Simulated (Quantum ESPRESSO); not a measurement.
**Magnetic state of BaMn2As2 from several starts**

Aim: find out which collinear order of BaMn2As2 costs least.

Calculated with Quantum ESPRESSO 7.5; PBE; plane waves with GBRV 1.5 PBE potentials, no spin-orbit coupling.

The experiments to compare with:

For BaMn2As2, tetragonal ThCr2Si2-type (bulk crystal), “Pressure Induced Metallization of BaMn2As2” (2011, arxiv:1110.4969) quotes earlier work: moment (local ordered moment per Mn) about 3.88 μB [literature value quoted in the introduction, from another sample].

## Step 1: The structure

Symmetry: I4/mmm, No. 139, tetragonal system. Conventional cell: a = 4.264 Å, b = 4.264 Å, c = 13.381 Å, α = 90.00°, β = 90.00°, γ = 90.00°. Nearest to Ba lie 8 As at 3.54 Å. Nearest to Mn lie 4 As at 2.61 Å. Nearest to As lie 4 Mn at 2.61 Å and 4 Ba at 3.54 Å. Farther neighbours are not listed.

Structure file:

```cif
data_structure
_symmetry_space_group_name_H-M 'P 1'
_symmetry_Int_Tables_number 1
_cell_length_a 7.3384
_cell_length_b 7.3384
_cell_length_c 7.3384
_cell_angle_alpha 146.224
_cell_angle_beta 146.224
_cell_angle_gamma 48.515
_cell_volume 121.63
loop_
_atom_site_label
_atom_site_type_symbol
_atom_site_fract_x
_atom_site_fract_y
_atom_site_fract_z
_atom_site_occupancy
Ba1 Ba 0.00000 0.00000 0.00000 1
Mn2 Mn 0.75000 0.25000 0.50000 1
Mn3 Mn 0.25000 0.75000 0.50000 1
As4 As 0.63808 0.63808 0.00000 1
As5 As 0.36192 0.36192 0.00000 1
```

The cell comes from Materials Project 2023-11-01, a database of computed structures, and need not be the stable phase.

## Step 2: Run 1 (ferro ++)

The signs are those of the starting moments on the seeded atoms, the atoms that are given a moment.

ASE passes magmoms on as starting_magnetization. pw.x reads values of 1 or more as Bohr magnetons; where all are smaller, it reads them as fractions of the valence charge.

Contents of pw.py:

```python
from ase import Atoms
from ase.calculators.espresso import Espresso, EspressoProfile

atoms = Atoms(['Ba', 'Mn', 'Mn', 'As', 'As'],
    cell=[[-2.13183975, 2.13183975, 6.69048552],
         [2.13183975, -2.13183975, 6.69048552],
         [2.13183975, 2.13183975, -6.69048552]],
    scaled_positions=[[0.0, 0.0, 0.0],
         [0.75, 0.25, 0.5],
         [0.25, 0.75, 0.5],
         [0.63807672, 0.63807672, 0.0],
         [0.36192328, 0.36192328, 0.0]],
    pbc=True,
    magmoms=[0.0, 3.5, 3.5, 0.0, 0.0])
input_data = {
    'control': {'calculation': 'scf', 'prefix': 'pwscf', 'outdir': './tmp', 'disk_io': 'nowf'},
    'system': {'ecutwfc': 40.0, 'ecutrho': 280.0, 'nbnd': 38, 'occupations': 'smearing', 'smearing': 'fd', 'degauss': 0.00999582, 'nspin': 2},
    'electrons': {'conv_thr': 1e-08, 'electron_maxstep': 150, 'mixing_beta': 0.3},
}
atoms.calc = Espresso(
    profile=EspressoProfile(command='mpirun -n 4 pw.x -nk 4', pseudo_dir='pseudo'),
    pseudopotentials={'As': 'as_pbe_v1.uspp.F.UPF', 'Mn': 'mn_pbe_v1.5.uspp.F.UPF', 'Ba': 'ba_pbe_v1.uspp.F.UPF'},
    input_data=input_data,
    kpts=(10, 10, 10),
    koffset=(0, 0, 0))
atoms.get_potential_energy()
energy = atoms.calc.results['free_energy']
print(f'free energy: {energy:.6f} eV')
print('site moments (muB):', atoms.get_magnetic_moments().round(3))
```

Run with:

```console
$ OMP_NUM_THREADS=1 python3 pw.py > pw.log
```

Output:

```text
free energy: -7801.891820 eV
site moments (muB): [ 0.048  3.617  3.617 -0.067 -0.067]

--- espresso.pwo ---
Program PWSCF v.7.5 starts

Warning: card &CELL ignored
Warning: card &FCP ignored
Warning: card &RISM ignored

     Message from routine setup:
     using ibrav=0 with symmetry is DISCOURAGED, use correct ibrav instead

     K-points division:     npool     =       4
     Subspace diagonalization in iterative solution of the eigenvalue problem:

     G-vector sticks info
     --------------------
     sticks:   dense  smooth     PW     G-vecs:    dense   smooth      PW
     Sum        3205    1821    643                64911    28015    5807

     Using Slab Decomposition

     bravais-lattice index     =            0
     lattice parameter (alat)  =      13.8676  a.u.
     unit-cell volume          =     820.7735 (a.u.)^3
     number of atoms/cell      =            5
     number of atomic types    =            3
     number of electrons       =        50.00
     number of Kohn-Sham states=           38
     kinetic-energy cutoff     =      40.0000  Ry
     charge density cutoff     =     280.0000  Ry
     scf convergence threshold =      1.0E-08
     mixing beta               =       0.3000
     number of iterations used =            8  plain     mixing
     Exchange-correlation= SLA  PW   PBE  PBE
                           (   1   4   3   4   0   0   0)

     celldm(1)=  13.867561  celldm(2)=   0.000000  celldm(3)=   0.000000
     celldm(4)=   0.000000  celldm(5)=   0.000000  celldm(6)=   0.000000

     crystal axes: (cart. coord. in units of alat)
               a(1) = (  -0.290505   0.290505   0.911709 )
               a(2) = (   0.290505  -0.290505   0.911709 )
               a(3) = (   0.290505   0.290505  -0.911709 )

     reciprocal axes: (cart. coord. in units 2 pi/alat)
               b(1) = ( -0.000000  1.721142  0.548420 )
               b(2) = (  1.721142 -0.000000  0.548420 )
               b(3) = (  1.721142  1.721142  0.000000 )

     PseudoPot. # 1 for Ba read from file:
     ba_pbe_v1.uspp.F.UPF
     Pseudo is Ultrasoft + core correction, Zval = 10.0
     Generated by new atomic code, or converted to UPF format
     Using radial grid of  907 points,  7 beta functions with:
                l(1) =   0
                l(2) =   0
                l(3) =   1
                l(4) =   1
                l(5) =   2
                l(6) =   2
                l(7) =   3
     Q(r) pseudized with  6 coefficients,  rinner =    1.700   1.700   1.700
                                                       1.700   1.700   1.700
                                                       1.700

     PseudoPot. # 2 for Mn read from file:
     mn_pbe_v1.5.uspp.F.UPF
     Pseudo is Ultrasoft + core correction, Zval = 15.0
     Generated by new atomic code, or converted to UPF format
     Using radial grid of  859 points,  6 beta functions with:
                l(1) =   0
                l(2) =   0
                l(3) =   1
                l(4) =   1
                l(5) =   2
                l(6) =   2
     Q(r) pseudized with  8 coefficients,  rinner =    0.950   0.950   0.950
                                                       0.950   0.950

     PseudoPot. # 3 for As read from file:
     as_pbe_v1.uspp.F.UPF
     Pseudo is Ultrasoft + core correction, Zval =  5.0
     Generated by new atomic code, or converted to UPF format
     Using radial grid of  875 points,  6 beta functions with:
                l(1) =   0
                l(2) =   0
                l(3) =   1
                l(4) =   1
                l(5) =   2
                l(6) =   2
     Q(r) pseudized with  8 coefficients,  rinner =    1.300   1.300   1.300
                                                       1.300   1.300

     atomic species   valence    mass     pseudopotential
     Ba               10.00   137.32700     Ba( 1.00)
     Mn               15.00    54.93804     Mn( 1.00)
     As                5.00    74.92159     As( 1.00)

     Starting magnetic structure
     atomic species   magnetization
     Ba              0.000
     Mn              0.233
     As              0.000

     16 Sym. Ops., with inversion, found

   Cartesian axes

     site n.     atom                  positions (alat units)
         1        Ba     tau(   1) = (   0.0000000   0.0000000   0.0000000  )
         2        Mn     tau(   2) = (   0.0000000   0.2905048   0.4558547  )
         3        Mn     tau(   3) = (   0.2905048   0.0000000   0.4558547  )
         4        As     tau(   4) = (  -0.0000000   0.0000000   1.1634810  )
         5        As     tau(   5) = (  -0.0000000   0.0000000   0.6599377  )

     number of k points=   102  Fermi-Dirac smearing, width (Ry)=  0.0100

     Number of k-points >= 100: set verbosity='high' to print them.

     Dense  grid:    64911 G-vectors     FFT dimensions: (  75,  75,  75)

     Smooth grid:    28015 G-vectors     FFT dimensions: (  60,  60,  60)

     Check: negative core charge=   -0.000019
     Generating pointlists ...
     new r_m :   0.1988 (alat units)  2.7563 (a.u.) for type    1
     new r_m :   0.1464 (alat units)  2.0309 (a.u.) for type    2
     new r_m :   0.1464 (alat units)  2.0309 (a.u.) for type    3

     Initial potential from superposition of free atoms

     starting charge      48.9843, renormalised to      50.0000

     negative rho (up, down):  4.844E-02 4.845E-02
     Starting wfcs are   47 randomized atomic wfcs

     Self-consistent Calculation

     iteration #  1     ecut=    40.00 Ry     beta= 0.30
     Davidson diagonalization with overlap
     ethr =  1.00E-02,  avg # of iterations =  2.9

     negative rho (up, down):  4.664E-02 4.670E-02

     total energy              =    -573.02480295 Ry
     estimated scf accuracy    <       1.40682143 Ry

     total magnetization       =     6.53 Bohr mag/cell
     absolute magnetization    =     6.80 Bohr mag/cell

     iteration #  2     ecut=    40.00 Ry     beta= 0.30
     Davidson diagonalization with overlap
     ethr =  2.81E-03,  avg # of iterations =  2.3

     negative rho (up, down):  4.628E-02 4.635E-02

     total energy              =    -573.07659065 Ry
     estimated scf accuracy    <       2.81351479 Ry

     total magnetization       =     5.04 Bohr mag/cell
     absolute magnetization    =     5.86 Bohr mag/cell

     iteration #  3     ecut=    40.00 Ry     beta= 0.30
     Davidson diagonalization with overlap
     ethr =  2.81E-03,  avg # of iterations =  1.4

     negative rho (up, down):  4.510E-02 4.528E-02

     total energy              =    -573.40923339 Ry
     estimated scf accuracy    <       0.09570381 Ry

     total magnetization       =     7.24 Bohr mag/cell
     absolute magnetization    =     7.54 Bohr mag/cell

     [... further iterations left out ...]

     iteration # 11     ecut=    40.00 Ry     beta= 0.30
     Davidson diagonalization with overlap
     ethr =  5.81E-09,  avg # of iterations =  3.4

     negative rho (up, down):  4.322E-02 4.389E-02

     total energy              =    -573.42852147 Ry
     estimated scf accuracy    <       0.00000221 Ry

     total magnetization       =     7.78 Bohr mag/cell
     absolute magnetization    =     8.19 Bohr mag/cell

     iteration # 12     ecut=    40.00 Ry     beta= 0.30
     Davidson diagonalization with overlap
     ethr =  4.42E-09,  avg # of iterations =  2.0

     negative rho (up, down):  4.322E-02 4.389E-02

     total energy              =    -573.42852220 Ry
     estimated scf accuracy    <       0.00000004 Ry

     total magnetization       =     7.79 Bohr mag/cell
     absolute magnetization    =     8.20 Bohr mag/cell

     iteration # 13     ecut=    40.00 Ry     beta= 0.30
     Davidson diagonalization with overlap
     ethr =  8.26E-11,  avg # of iterations =  5.2

     negative rho (up, down):  4.322E-02 4.389E-02

     total energy              =    -573.42852229 Ry
     estimated scf accuracy    <       0.00000001 Ry

     total magnetization       =     7.79 Bohr mag/cell
     absolute magnetization    =     8.20 Bohr mag/cell

     iteration # 14     ecut=    40.00 Ry     beta= 0.30
     Davidson diagonalization with overlap
     ethr =  2.01E-11,  avg # of iterations =  2.1

     negative rho (up, down):  4.322E-02 4.389E-02

     Magnetic moment per site  (integrated on atomic sphere of radius R)
     atom   1 (R=0.199)  charge=  8.0209  magn=  0.0484
     atom   2 (R=0.146)  charge= 13.3090  magn=  3.6173
     atom   3 (R=0.146)  charge= 13.3090  magn=  3.6173
     atom   4 (R=0.146)  charge=  3.0611  magn= -0.0669
     atom   5 (R=0.146)  charge=  3.0611  magn= -0.0669

     End of self-consistent calculation

     Number of k-points >= 100: set verbosity='high' to print the bands.

     the Fermi energy is     9.2076 ev

!    total energy              =    -573.42852231 Ry
     estimated scf accuracy    <          3.9E-09 Ry
     smearing contrib. (-TS)   =      -0.01921638 Ry
     internal energy E=F+TS    =    -573.40930593 Ry

     The total energy is F=E-TS. E is the sum of the following terms:
     one-electron contribution =    -374.26602845 Ry
     hartree contribution      =     203.89156215 Ry
     xc contribution           =    -144.15935510 Ry
     ewald contribution        =    -258.87548453 Ry

     total magnetization       =     7.79 Bohr mag/cell
     absolute magnetization    =     8.20 Bohr mag/cell

     convergence has been achieved in  14 iterations

=------------------------------------------------------------------------------=
   JOB DONE.
=------------------------------------------------------------------------------=
```

Elapsed: 7.1 min, on 4 MPI ranks of Arm Neoverse V1, shared host; peak memory 1.3 GiB; 28 min of CPU time.

Spin moment in the atom's sphere by atom:

| atom | spin moment in the atom's sphere (μB) |
| --- | --- |
| Ba1 | 0.05 |
| Mn2 | 3.62 |
| Mn3 | 3.62 |
| As4 | -0.07 |
| As5 | -0.07 |

Numbers from this step:

```
smearing term TS       : 0.2615 eV
magnetization          : 7.787 μB
absolute magnetization : 8.197 μB
final state            : ferromagnetic
```

(Part 1 of 2 ends here.)

[Logs and program files are shortened in this print: banners, set-up blocks, solver, clock and traceback lines can be left out without a mark of their own.]

[Logs are printed without paths, hosts, clocks, repeated set-up lines and the standing remarks that a program may print on its own settings, such as how far it seeks lower states.]

[Hosts, paths, dates, database ids (printed as entryN), source tags and the programs' standing remarks are cut or masked in the printed files.]

[Where a cell is said to come from a database of computed structures, the database is the Materials Project.]
